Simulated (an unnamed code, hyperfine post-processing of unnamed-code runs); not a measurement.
# MgCr2O4: paramagnetic NMR shifts

Wanted: contact shifts and dipolar anisotropies of 25Mg and 17O in paramagnetic MgCr2O4 at 298 K.

Calculated with the unnamed code; DFT, PBEsol+U, plane-wave PAW, default files (PAW set soft_2), collinear spin, scalar-relativistic.

In doubt: where a d or f shell is part filled, a hybrid can land on a higher state (unnamed code), so the values of those runs are not to be relied on.

### Step 1. The starting structure

It takes space group I4_1/amd (No. 141, tetragonal). Conventional cell: a = 5.892 Å, b = 5.892 Å, c = 8.317 Å, α = 90.00°, β = 90.00°, γ = 90.00°. Nearest to Cr lie 6 O at 1.99 Å. Mg has 4 O at 1.97 Å nearest. Nearest to O lie 1 Mg at 1.97 Å and 3 Cr at 1.99 Å. Farther neighbours and most contacts between anions are not listed.

The cell is an entry of the Crystallography Open Database; it need not be the form that is stable at ambient conditions. The atoms were relaxed beforehand at this level of theory at fixed cell, with all moments parallel.

### Step 2. All moments parallel

With all Cr moments parallel, the spin density at each nucleus is that of the fully magnetised paramagnet. A Hubbard U holds the open shell closer to the ion than the plain functional does, which changes how much spin reaches the ligands.

File input.yaml:

```yaml
crystal:
  lattice:
    - [-2.945995, 2.945995, 4.158385]
    - [2.945995, -2.945995, 4.158385]
    - [2.945995, 2.945995, -4.158385]
  atoms:
    - { symbol: Cr, position: [0.375, 0.625, 0.25], spin: 3.0 }
    - { symbol: Cr, position: [0.875, 0.625, 0.25], spin: 3.0 }
    - { symbol: Cr, position: [0.375, 0.125, 0.75], spin: 3.0 }
    - { symbol: Cr, position: [0.375, 0.625, 0.75], spin: 3.0 }
    - { symbol: Mg, position: [0.0, 0.0, 0.0] }
    - { symbol: Mg, position: [0.75, 0.25, 0.5] }
    - { symbol: O, position: [0.1361307114, 0.4091273434, 0.2729966319] }
    - { symbol: O, position: [0.1591273434, 0.3861307114, 0.7729966319] }
    - { symbol: O, position: [0.1361307114, 0.8631340795, 0.7270033681] }
    - { symbol: O, position: [0.6131340795, 0.3861307114, 0.2270033681] }
    - { symbol: O, position: [0.6138692886, 0.3868659205, 0.7729966319] }
    - { symbol: O, position: [0.5908726566, 0.8638692886, 0.7270033681] }
    - { symbol: O, position: [0.6138692886, 0.8408726566, 0.2270033681] }
    - { symbol: O, position: [0.1368659205, 0.8638692886, 0.2729966319] }
magnetization:
  spin_polarized: true
kpoints:
  mp_grid: { grid: [5, 5, 5] }
scf:
  lower_state_search: "off"
  occupations: { method: fermi_dirac, width: 0.02 }
hamiltonian:
  xc: pbesol
  hubbard: [{ species: Cr, l: d, u_eff: 3.7 }]
output:
  efg:
    contact_densities: true
    quadrupole_moments_barn: { Cr: -0.15, Mg: 0.1994, O: -0.02558 }
  forces: false
  write_density: true
  write_potential: true
  elf: true
  volumetric_format: npy
```

Started as:

```bash
dft run input.yaml --threads 4 --pin off --max-ram 8192MiB --backend cpu --events-out ev --progress --plain --runs-dir out
```

Numbers of over 12 decimals in the logs are rounded to 6 here.

The log of the run:

```text
[a pick of lines, long numbers rounded; other set-up, energy and force rows are left out]
Functional definition: PBEsol
Crystal: 14 atoms, lattice volume = 144.361 Å³
Basis set: ecut = 420 eV, 2741 PW (Γ)
Symmetry: 16 space group operations
Magnetic group: BNS 141.551 (UNI 1211), of the structure as read, at distance tolerance 5.2e-5 Å
k-points: 18 of 125
Functional: x = pbesol(κ = 0.804, μ = 0.123457), c = pbesol(β = 0.046)
SCF iter   1: F=—  HF=-21704.935318 eV  |F-HF|=—  |Δ(HF+E_count)|=         —  Δρ=5.57e-2 (↑5.57e-2 ↓5.00e-2)  dr2=3.08e0  dr2_m=2.55e0  M=12.000 μB ∫|m|=13.674 μB  β_m=0.30  ethr=2.48e-3  ⟨swp⟩=1.7  Hψ=14632  notcnv=0
preconditioner: auto → Resta (q_TF=auto, 2.660 Å⁻¹)  ε∞=6.3  [insulator: Δε(μ)=1.098 eV  Ē_g=11.684 eV  σ=0.020 eV  W_gap=1.00  n_scr=58 (ndim 8)  ℏωp=26.9 eV  f_vac=0.000  D(μ)=0.00/eV (n_scr^D=0)  ε∞_Penn≈6.3]
SCF iter   2: F=—  HF=-21707.273431 eV  |F-HF|=—  |Δ(HF+E_count)|=    2.34e0  Δρ=3.96e-2 (↑3.96e-2 ↓3.60e-2)  dr2=1.87e0  dr2_m=1.22e0  M=12.000 μB ∫|m|=13.510 μB  β_m=0.65  ethr=2.48e-3  ⟨swp⟩=2.1  Hψ=3677  notcnv=0
SCF iter   3: F=—  HF=-21710.058793 eV  |F-HF|=—  |Δ(HF+E_count)|=    2.79e0  Δρ=6.73e-3 (↑4.47e-3 ↓6.73e-3)  dr2=7.43e-2  dr2_m=1.78e-2  M=12.000 μB ∫|m|=12.952 μB  β_m=0.77  ethr=1.51e-3  ⟨swp⟩=2.3  Hψ=5688  notcnv=0  defer=118
SCF iter   4: F=—  HF=-21710.092242 eV  |F-HF|=—  |Δ(HF+E_count)|=   3.34e-2  Δρ=5.82e-3 (↑5.82e-3 ↓1.65e-3)  dr2=7.20e-2  dr2_m=8.16e-3  M=12.000 μB ∫|m|=12.791 μB  β_m=0.72  ethr=5.99e-5  ⟨swp⟩=2.4  Hψ=5768  notcnv=0  defer=326
SCF iter   5: F=—  HF=-21710.089308 eV  |F-HF|=—  |Δ(HF+E_count)|=   2.93e-3  Δρ=1.73e-3 (↑8.93e-4 ↓1.73e-3)  dr2=9.71e-3  dr2_m=5.84e-4  M=12.000 μB ∫|m|=12.744 μB  β_m=0.76  ethr=5.81e-5  ⟨swp⟩=2.2  Hψ=4268  notcnv=0  defer=326
SCF iter   6: F=—  HF=-21710.091021 eV  |F-HF|=—  |Δ(HF+E_count)|=   1.71e-3  Δρ=4.05e-4 (↑3.01e-4 ↓4.05e-4)  dr2=8.52e-4  dr2_m=6.33e-5  M=12.000 μB ∫|m|=12.700 μB  β_m=0.88  ethr=7.83e-6  ⟨swp⟩=2.0  Hψ=3668  notcnv=0  defer=326
SCF iter   7: F=—  HF=-21710.091446 eV  |F-HF|=—  |Δ(HF+E_count)|=   4.25e-4  Δρ=1.60e-4 (↑1.60e-4 ↓9.29e-5)  dr2=6.37e-5  dr2_m=2.46e-6  M=12.000 μB ∫|m|=12.682 μB  β_m=0.94  ethr=6.87e-7  ⟨swp⟩=2.0  Hψ=3767  notcnv=0  defer=326
SCF iter   8: F=—  HF=-21710.091468 eV  |F-HF|=—  |Δ(HF+E_count)|=   2.26e-5  Δρ=4.32e-5 (↑4.32e-5 ↓4.19e-5)  dr2=7.82e-6  dr2_m=2.67e-7  M=12.000 μB ∫|m|=12.682 μB  β_m=0.89  ethr=5.14e-8  ⟨swp⟩=2.1  Hψ=4561  notcnv=0  defer=326
SCF iter   9: F=—  HF=-21710.091469 eV  |F-HF|=—  |Δ(HF+E_count)|=   9.21e-7  Δρ=1.98e-5 (↑1.98e-5 ↓1.25e-5)  dr2=1.58e-6  dr2_m=3.84e-8  M=12.000 μB ∫|m|=12.682 μB  β_m=0.92  ethr=6.31e-9  ⟨swp⟩=2.0  Hψ=4007  notcnv=0  defer=326
SCF iter  10: F=—  HF=-21710.091469 eV  |F-HF|=—  |Δ(HF+E_count)|=   2.21e-7  Δρ=9.03e-6 (↑9.03e-6 ↓4.20e-6)  dr2=2.64e-7  dr2_m=1.03e-8  M=12.000 μB ∫|m|=12.682 μB  β_m=0.96  ethr=1.27e-9  ⟨swp⟩=2.0  Hψ=4595  notcnv=0  defer=326
SCF iter  11: F=-21710.091469 eV  HF=-21710.091469 eV  |F-HF|=6.48e-10  |Δ(HF+E_count)|=  2.18e-11  Δρ=1.03e-6 (↑1.02e-6 ↓1.03e-6)  dr2=4.79e-9  dr2_m=2.62e-10  M=12.000 μB ∫|m|=12.682 μB  ethr=8.06e-11  ⟨swp⟩=8.6  Hψ=8318  notcnv=0
SCF 1 converged in 11 iterations: F = -21710.091469 eV  dr2 = 4.79e-9
SCF converged after 11 iterations
Magnetization: 12.0000 μB (68.0000 up, 56.0000 down)
Absolute magnetization: 12.6855 μB (∫|ρ↑−ρ↓|, with the PAW one-centre terms)
Per-site moments (μB) at R_I (Å): [(2.483435, 0.821385), (2.483435, 0.821385), (2.483435, 0.821385), (2.483435, 0.821385), (0.00477874, 0.811384), (0.00477874, 0.811384), (-0.027713, 0.811384), (-0.027713, 0.811384), (-0.027713, 0.811384), (-0.027713, 0.811384), (-0.027713, 0.811384), (-0.027713, 0.811384), (-0.027713, 0.811384), (-0.027713, 0.811384)]
Free energy (F): -21710.091469 eV
Fermi energy:    11.149605 eV
--- PAW observables at the nuclei: V_zz in 10²¹ V/m², potentials from the cell's mean, atoms counted from 1 ---
  atom   1  Cr V_zz =    -1.510658   η = 0.0294   by run symmetry: allowed   C_q = +5.4791 MHz
            electrostatic potential = -2858.142255 V   contact ρ = 76139.792729 e/Å³   contact ρ_s (e/Å³): all electrons -1.793125, valence +3.957155
  atom   2  Cr V_zz =    -1.510658   η = 0.0294   by run symmetry: allowed   C_q = +5.4791 MHz
            electrostatic potential = -2858.142255 V   contact ρ = 76139.792729 e/Å³   contact ρ_s (e/Å³): all electrons -1.793125, valence +3.957155
  atom   3  Cr V_zz =    -1.510658   η = 0.0294   by run symmetry: allowed   C_q = +5.4791 MHz
            electrostatic potential = -2858.142255 V   contact ρ = 76139.792729 e/Å³   contact ρ_s (e/Å³): all electrons -1.793125, valence +3.957155
  atom   4  Cr V_zz =    -1.510658   η = 0.0294   by run symmetry: allowed   C_q = +5.4791 MHz
            electrostatic potential = -2858.142255 V   contact ρ = 76139.792729 e/Å³   contact ρ_s (e/Å³): all electrons -1.793125, valence +3.957155
  atom   5  Mg V_zz =    +0.034301   η = 0.0000   by run symmetry: allowed   C_q = +0.1654 MHz
            electrostatic potential = -1105.551966 V   contact ρ = 7762.687919 e/Å³   contact ρ_s (e/Å³): all electrons +0.282120, valence +0.282787
  atom   6  Mg V_zz =    +0.034301   η = 0.0000   by run symmetry: allowed   C_q = +0.1654 MHz
            electrostatic potential = -1105.551966 V   contact ρ = 7762.687919 e/Å³   contact ρ_s (e/Å³): all electrons +0.282120, valence +0.282787
  atom   7  O  V_zz =    -0.778501   η = 0.0252   by run symmetry: allowed   C_q = +0.4815 MHz
            electrostatic potential = -624.427968 V   contact ρ = 2142.188532 e/Å³   contact ρ_s (e/Å³): all electrons -0.281205, valence -0.330758
  atom   8  O  V_zz =    -0.778501   η = 0.0252   by run symmetry: allowed   C_q = +0.4815 MHz
            electrostatic potential = -624.427968 V   contact ρ = 2142.188532 e/Å³   contact ρ_s (e/Å³): all electrons -0.281205, valence -0.330758
  atom   9  O  V_zz =    -0.778501   η = 0.0252   by run symmetry: allowed   C_q = +0.4815 MHz
            electrostatic potential = -624.427968 V   contact ρ = 2142.188532 e/Å³   contact ρ_s (e/Å³): all electrons -0.281205, valence -0.330758
  atom  10  O  V_zz =    -0.778501   η = 0.0252   by run symmetry: allowed   C_q = +0.4815 MHz
            electrostatic potential = -624.427968 V   contact ρ = 2142.188532 e/Å³   contact ρ_s (e/Å³): all electrons -0.281205, valence -0.330758
  atom  11  O  V_zz =    -0.778501   η = 0.0252   by run symmetry: allowed   C_q = +0.4815 MHz
            electrostatic potential = -624.427968 V   contact ρ = 2142.188532 e/Å³   contact ρ_s (e/Å³): all electrons -0.281205, valence -0.330758
  atom  12  O  V_zz =    -0.778501   η = 0.0252   by run symmetry: allowed   C_q = +0.4815 MHz
            electrostatic potential = -624.427968 V   contact ρ = 2142.188532 e/Å³   contact ρ_s (e/Å³): all electrons -0.281205, valence -0.330758
  atom  13  O  V_zz =    -0.778501   η = 0.0252   by run symmetry: allowed   C_q = +0.4815 MHz
            electrostatic potential = -624.427968 V   contact ρ = 2142.188532 e/Å³   contact ρ_s (e/Å³): all electrons -0.281205, valence -0.330758
  atom  14  O  V_zz =    -0.778501   η = 0.0252   by run symmetry: allowed   C_q = +0.4815 MHz
            electrostatic potential = -624.427968 V   contact ρ = 2142.188532 e/Å³   contact ρ_s (e/Å³): all electrons -0.281205, valence -0.330758
--- Band table (eV; the first three rows and the last of 36) ---
  k-point 0 ↑: bands = ["-63.2082", "-63.2067", "-62.2294", "-62.2066", "-62.2066", "-62.2064", "-33.8608", "-33.7357", "-33.7357", "-33.7352", "-33.6779", "-33.6773", "-33.6142", "-33.6142", "-33.6135", "-33.6116", "-33.6116", "-33.6116", "-30.1656", "-30.1644", "-30.1644", "-30.1632", "-30.1620", "-30.1620", "-8.9551", "-7.5469", "-7.5061", "-7.5061", "-7.5049", "-7.3295", "-7.3277", "-7.3277", "2.0734", "3.0934",  [...]
  k-point 1 ↑: bands = ["-63.2079", "-63.2069", "-62.2264", "-62.2075", "-62.2058", "-62.2057", "-33.8431", "-33.7382", "-33.7243", "-33.7240", "-33.6786", "-33.6716", "-33.6307", "-33.6252", "-33.6246", "-33.6182", "-33.6124", "-33.6123", "-30.1656", "-30.1648", "-30.1640", "-30.1628", "-30.1623", "-30.1619", "-8.8120", "-7.6695", "-7.5199", "-7.5036", "-7.5032", "-7.3816", "-7.3384", "-7.3355", "2.3763", "3.2936",  [...]
  k-point 2 ↑: bands = ["-63.2072", "-63.2070", "-62.2191", "-62.2117", "-62.2045", "-62.2044", "-33.7984", "-33.7546", "-33.6947", "-33.6947", "-33.6777", "-33.6630", "-33.6557", "-33.6553", "-33.6550", "-33.6353", "-33.6124", "-33.6124", "-30.1656", "-30.1653", "-30.1634", "-30.1629", "-30.1622", "-30.1620", "-8.4411", "-7.9998", "-7.5347", "-7.5113", "-7.5104", "-7.4828", "-7.3391", "-7.3372", "3.1176", "3.6741",  [...]
  k-point 17 ↓: bands = ["-63.2008", "-63.2005", "-59.1603", "-59.1585", "-59.1468", "-59.1459", "-30.8366", "-30.8142", "-30.7192", "-30.7166", "-30.6785", "-30.6625", "-30.6624", "-30.6462", "-30.6282", "-30.6253", "-30.6138", "-30.6034", "-30.1589", "-30.1583", "-30.1581", "-30.1575", "-30.1557", "-30.1556", "-8.1713", "-8.0805", "-7.6352", "-7.4718", "-7.4674", "-7.3415", "-7.2981", "-7.2920", "4.7283", "4.8046", [...]
Occupation matrices written to <dir>
```

The job ended after 12 s (4 threads of Arm Neoverse V1, shared host; peak memory 0.85 GiB; 44 s of CPU time).

The cell holds 12.00 μB on 4 Cr, so S = 1.50. The contact field is B = (2μ₀/3) μB ρ_s, 7.769 T for 1 e/Å³, and A_iso = γB/(2πS) sums over all ions. The valence part leaves out the polarisation of the shells that the files keep in the core (H has none; for Li and Na most or all inner electrons count as valence):

```
site  atom  atoms in cell                       links to Cr  field (T)  valence part (T)  A_iso (MHz)
  Mg     5              2  12 Cr through links of 121° (12)       2.19              2.20        -3.81
   O     7              8          bonded to 3 Cr at 1.99 Å      -2.18             -2.57         8.41
```

Spin density in the ac plane of the conventional cell at fractional y = 0.000, with atoms of Cr and Mg and O within 0.2 Å of it.

Ten even steps from '0' (-0.1 e/Å³) to '9' (3.9 e/Å³), each cell a mean:
```
0000000000000000
0000000000000000
0000000000000000
0000000000000000
0000000000000000
0000000000000000
0000000000000000
0000000000000000
0000000000000000
0000000000000000
0000000000000000
0000000000000000
0014420000144200
0027941000279410
0014530000145300
0000000000000000
0000000000000000
0000000000000000
0000000000000000
0000000000000000
0000000000000000
0000000000000000
```
Columns run along a (5.9 Å), rows up along c (8.3 Å), edges of the conventional cell, whose origin can differ from the input's. Atoms in or near the plane, at fractional coordinates: Cr at (0.25, 0.38), Cr at (0.75, 0.38), Mg at (0.00, 0.00), Mg at (0.50, 0.75), O at (0.27, 0.14), O at (0.73, 0.14), O at (0.77, 0.61), O at (0.23, 0.61).

### Step 3. Spin flips

Above the ordering point the moments are not free: their couplings set the Weiss constant, which scales every shift. Reversing one ion measures these couplings, and shows at once how much of each shift that ion sends.

Edit input.yaml of step 2 so:

```diff
@@ -6,6 +6,6 @@
   atoms:
-    - { symbol: Cr, position: [0.375, 0.625, 0.25], spin: 3.0 }
-    - { symbol: Cr, position: [0.875, 0.625, 0.25], spin: 3.0 }
-    - { symbol: Cr, position: [0.375, 0.125, 0.75], spin: 3.0 }
-    - { symbol: Cr, position: [0.375, 0.625, 0.75], spin: 3.0 }
+    - { symbol: Cr, position: [0.375, 0.625, 0.25], spin: -2.5 }
+    - { symbol: Cr, position: [0.875, 0.625, 0.25], spin: 2.5 }
+    - { symbol: Cr, position: [0.375, 0.125, 0.75], spin: 2.5 }
+    - { symbol: Cr, position: [0.375, 0.625, 0.75], spin: 2.5 }
     - { symbol: Mg, position: [0.0, 0.0, 0.0] }
@@ -35,5 +35 @@
   forces: false
-  write_density: true
-  write_potential: true
-  elf: true
-  volumetric_format: npy
```

The log of the run:

```text
[a pick of lines, long numbers rounded; other set-up, energy and force rows are left out]
[...]
atom   1  Cr V_zz =    -0.458367   η = 0.1065   by run symmetry: allowed   C_q = +1.6625 MHz
[...]
atom   2  Cr V_zz =    -1.166872   η = 0.4573   by run symmetry: allowed   C_q = +4.2322 MHz
[...]
atom   3  Cr V_zz =    -1.175848   η = 0.3962   by run symmetry: allowed   C_q = +4.2648 MHz
[...]
atom   4  Cr V_zz =    -1.166872   η = 0.4573   by run symmetry: allowed   C_q = +4.2322 MHz
[...]
atom   5  Mg V_zz =    +0.034563   η = 0.1153   by run symmetry: allowed   C_q = +0.1666 MHz
[...]
atom   6  Mg V_zz =    +0.034563   η = 0.1153   by run symmetry: allowed   C_q = +0.1666 MHz
[...]
atom   7  O  V_zz =    -0.859939   η = 0.1533   by run symmetry: allowed   C_q = +0.5319 MHz
[...]
atom   8  O  V_zz =    -0.859718   η = 0.1865   by run symmetry: allowed   C_q = +0.5318 MHz
[...]
atom   9  O  V_zz =    -0.774577   η = 0.0254   by run symmetry: allowed   C_q = +0.4791 MHz
[...]
atom  10  O  V_zz =    -0.859718   η = 0.1865   by run symmetry: allowed   C_q = +0.5318 MHz
[...]
atom  11  O  V_zz =    -0.774577   η = 0.0254   by run symmetry: allowed   C_q = +0.4791 MHz
[...]
atom  12  O  V_zz =    -0.859718   η = 0.1865   by run symmetry: allowed   C_q = +0.5318 MHz
[...]
atom  13  O  V_zz =    -0.859939   η = 0.1533   by run symmetry: allowed   C_q = +0.5319 MHz
[...]
atom  14  O  V_zz =    -0.859718   η = 0.1865   by run symmetry: allowed   C_q = +0.5318 MHz
[...]
Occupation matrices written to <dir>
```

It took 31 s on 4 threads; peak memory 1.2 GiB.

The parallel state has -21710.0915 eV at zero smearing. Each flip reverses one ion with all its periodic images. It gives an energy and, by half the change of the contact field, the share of that set of ions in each shift at 298 K (ppm; atoms of one site can get unlike shares):

```
atom reversed  energy (eV)  change (meV)    Mg                     O
          Cr1  -21710.1249         -33.5  2060  -2680 / -2670 / -146
```

In mean-field theory Θ = ΔE (S + 1) / (6 S k_B): Θ = -108 K. Couplings between an ion and its own images are missing, but in this cell they lie beyond the nearest magnetic neighbours. Θ = 0 is used for the shifts.

### Step 4. The ladder of functionals

Spin transfer to the ligands hangs on how far the functional delocalises the open shell, so other levels show how much the fields depend on it.

Contact fields (T) with all moments parallel; times on 4 threads of Arm Neoverse V1, shared host. HSE06 ran on a 4×4×4 mesh, against 5×5×5 for the first row.

```
              level  moment (μB)  time    Mg       O
PBEsol +U Cr 3.7 eV        12.00  12 s  2.19   -2.18
   LDA +U Cr 4.5 eV        12.00  19 s  2.18   -2.90
             PBEsol        12.00  12 s  2.90  -0.970
   HSE06 (in doubt)        12.00  95 s  1.94   -1.27
```

### Step 5. Shifts at temperature

The shift is δ = B · g μB (S + 1) / (3 k_B (T − Θ)) with g = 2; at 298 K and Θ = 0 K one tesla gives 3757 ppm. The anisotropy is a sum over point dipoles on the Cr ions, scaled alike; on atoms bound to Cr, spin in their own p shell adds an anisotropy that this leaves out.

```
site  nucleus  δ_iso (ppm)  with the calculated Θ  reduced anisotropy (ppm)  asymmetry
  Mg     25Mg         8230                   6050                       5.0       0.00
   O      17O        -8210                  -6030                      -632       0.02
```

The reduced anisotropy is δ_zz − δ_iso, with zz the principal value farthest from δ_iso. The Weiss constant adds its own doubt: exchange couplings from semilocal functionals with a U can miss even their sign, and a Θ lower by 100 K would lower every shift by 25 %.

### Step 6. Results

```json
{
  "spin of Cr": "1.50",
  "Weiss constant, mean field (rough, not used)": "-108 K",
  "25Mg contact shift at 298 K, Θ = 0 K": "8230 ppm",
  "17O contact shift at 298 K, Θ = 0 K": "-8210 ppm"
}
```

At 298 K the Cr moments shift 25Mg on Mg by 8230 ppm and 17O on O by -8210 ppm, scaled with a pure Curie law. No measured Weiss constant is at hand, and the one from single flips is too rough to scale with, so the shifts are given for a pure Curie law; each 30 K of Θ would move them by about 10 %. The calculated Θ of -108 K would multiply them by 0.73. Over the levels shown that keep the moment and carry no mark, the field at Mg runs from 2.18 T (LDA +U Cr 4.5 eV) to 2.90 T (PBEsol). 2 further runs of this session (trial settings, or flips that did not finish) are not shown. All this holds only well above the ordering temperature and the strongest exchange, neither of which is computed. The orbital (chemical) shift and the pseudocontact shift from g anisotropy are not included. For anions bound to the magnetic ion the point-dipole anisotropy lacks the spin in their own p orbitals, and their lines are broad and relax fast. The dipole sum is for a spherical crystallite; bulk susceptibility, which broadens real lines, and quadrupolar couplings are left out.

[Logs are printed without paths, hosts, clocks, repeated set-up lines and the standing remarks that a program may print on its own settings, such as how far it seeks lower states.]

[Hosts, paths, dates, database ids (printed as entryN), source tags and the programs' standing remarks are cut or masked in the printed files.]
